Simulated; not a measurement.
## Glassy CaAl2SiO6 (160 atoms): a reference run and its variants

Density of this cell: 2.90 g/cm³. The cell holds 160 atoms: 32 Al, 16 Ca, 96 O and 16 Si. Cell: a = 12.599 Å, b = 12.599 Å, c = 12.599 Å, α = 90.0°, β = 90.0°, γ = 90.0°. 160 atoms (32 Al, 16 Ca, 96 O, 16 Si) placed at random at 2.9 g/cm³, melted at 4500 K for 20 ps at fixed volume with the Morse and Coulomb pair potential with partial charges (Pedone, Malavasi, Menziani, Cormack and Segre, J. Phys. Chem. B 110, 11780 (2006)). Quenched from 4500 K to 300 K at 20 K/ps and fixed volume, held 5 ps.

Geometry: as in the input.

Reference run: Kohn-Sham DFT, PBE, PAW (set soft_2), plane waves, cutoff 420 eV, Γ point, fermi-dirac smearing of 0.025 eV.

- r.m.s. force component: 1.234 eV/Å
- pressure: 5.523 GPa
- gap (highest filled to lowest empty level): 3.131 eV
- SCF cycles: 10
- time: 4.9 s on 1 × NVIDIA H100 80GB HBM3 with 6 threads of AMD EPYC 7R13 (Zen 3), shared host

**Question.** The same geometry is run again with each of these changes. How far do the results move, and how long does each run take?
- functional HSE06
- functional r2SCAN (500 eV)
- functional LDA
- functional PBE0
- functional PBEsol
- functional B3LYP
- scf.occupations.method = "tetrahedron" and scf.occupations.width removed

Differences are against the plane-wave reference (Kohn-Sham DFT, PBE, PAW (set soft_2), plane waves), whose r.m.s. force component is 1.23 eV/Å. Energies are set beside the reference only for runs with its functional, potentials and electron count. Times are for 1 × NVIDIA H100 80GB HBM3 with 6 threads of AMD EPYC 7R13 (Zen 3), shared host. The reference's time includes grids, which some other runs skip.

| run | Δ force, r.m.s. (meV/Å) | share of r.m.s. force (%) | Δ energy (meV/atom) | Δ pressure (GPa) | Δ gap (eV) | cycles | time | host memory (GiB) | planned on the GPU (GiB) |
| --- | --- | --- | --- | --- | --- | --- | --- | --- | --- |
| reference | - | - | - | - | - | 10 | 4.9 s | 1.3 | 5.8 |
| functional HSE06 | 143 | 11.6 | - | -4.56 | 1.54 | 17 | 93 s | 6.9 | 7 |
| functional r2SCAN (500 eV) | 116 | 9.38 | - | -4.56 | 0.505 | 10 | 6 s | 1.6 | 6.9 |
| functional LDA | 127 | 10.3 | - | -8.01 | -0.167 | 10 | 3.8 s | 1.3 | 5.8 |
| functional PBE0 | 145 | 11.8 | - | -4.66 | 2.29 | 18 | 98 s | 6.9 | 7 |
| functional PBEsol | 39.2 | 3.17 | - | -3.42 | -0.0907 | 10 | 6.1 s | 1.3 | 5.8 |
| functional B3LYP | 146 | 11.8 | - | -2.57 | 1.92 | 17 | 1.7 min | 6.9 | 7 |
| scf.occupations.method = "tetrahedron" and scf.occupations.width removed | 0.001 | 0 | 0 | 0 | 0 | 10 | 5.9 s | 1.3 | 5.8 |

Scf.occupations.method = "tetrahedron" and scf.occupations.width removed had no effect here: forces stay within 0.002 meV/Å and the energy within 0.002 meV/atom. Among the changes of functional, dispersion, potentials or spin set against this reference, functional B3LYP moves the forces most, by 146 meV/Å r.m.s. (12 %). The gap changes by +1.54 eV with HSE06. 

[Hosts, paths, dates, database ids (printed as entryN), source tags and the programs' standing remarks are cut or masked in the printed files.]
